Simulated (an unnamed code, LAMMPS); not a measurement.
# Settings and their price: liquid ZrO2 at 3073 K (195 atoms)

Density of this cell: 4.46 g/cm³. The cell holds 195 atoms: 130 O and 65 Zr. Its edges and angles: a = 14.398 Å, b = 14.398 Å, c = 14.398 Å, α = 90.0°, β = 90.0°, γ = 90.0°. 195 atoms (130 O, 65 Zr) placed at random at 4.46 g/cm³, melted at 4500 K for 20 ps at fixed volume with the Morse and Coulomb pair potential with partial charges (Pedone, Malavasi, Menziani, Cormack and Segre, J. Phys. Chem. B 110, 11780 (2006)). Snapshot at the end of a hold of 20 ps at 3073 K and fixed volume.

Geometry: as in the input.

Reference run: Kohn-Sham DFT, PBE, PAW (set soft_2), plane waves (unnamed code), cutoff 420 eV, Γ point, fermi-dirac smearing of 0.05 eV.

```
r.m.s. force component                           : 1.552 eV/Å
pressure                                         : -8.99 GPa
gap (highest filled to lowest empty level) : 0.4354 eV
SCF cycles                                       : 15
time                                             : 8.9 s on 1 × NVIDIA H100 80GB HBM3 with 6 threads of AMD EPYC 7R13 (Zen 3), shared host
```

**Question.** The same geometry is run again with each of these changes. How far do the results move, and how long does each run take?
- functional HSE06
- functional r2SCAN (500 eV)
- functional LDA
- functional PBEsol

Each row is set against the plane-wave reference (Kohn-Sham DFT, PBE, PAW (set soft_2), plane waves; r.m.s. force component 1.55 eV/Å). Times are for 1 × NVIDIA H100 80GB HBM3 with 6 threads of AMD EPYC 7R13 (Zen 3), shared host. The reference's time includes grids, which some other runs skip.

| run | Δ force, r.m.s. (meV/Å) | share of r.m.s. force (%) | Δ pressure (GPa) | Δ gap (eV) | cycles | time | host memory (GiB) | planned on the GPU (GiB) |
| --- | --- | --- | --- | --- | --- | --- | --- | --- |
| reference | - | - | - | - | 15 | 8.9 s | 1.6 | 9.3 |
| functional HSE06 | 200 | 12.9 | -4.77 | 0.855 | 33 | 5.2 min | 16 | 13 |
| functional r2SCAN (500 eV) | 96.6 | 6.23 | -3.06 | 0.111 | 15 | 8.5 s | 1.8 | 11 |
| functional LDA | 150 | 9.67 | -7.90 | 0.0015 | 16 | 5.9 s | 1.6 | 9.4 |
| functional PBEsol | 83.1 | 5.36 | -4.32 | 0.0084 | 15 | 6.7 s | 1.6 | 9.3 |

Among the changes of functional, dispersion, potentials or spin set against this reference, functional HSE06 moves the forces most, by 200 meV/Å r.m.s. (13 %). The gap changes by +0.86 eV with HSE06. 

[Logs are printed without paths, hosts, clocks, repeated set-up lines and the standing remarks that a program may print on its own settings, such as how far it seeks lower states.]

[Hosts, paths, dates, database ids (printed as entryN), source tags and the programs' standing remarks are cut or masked in the printed files.]
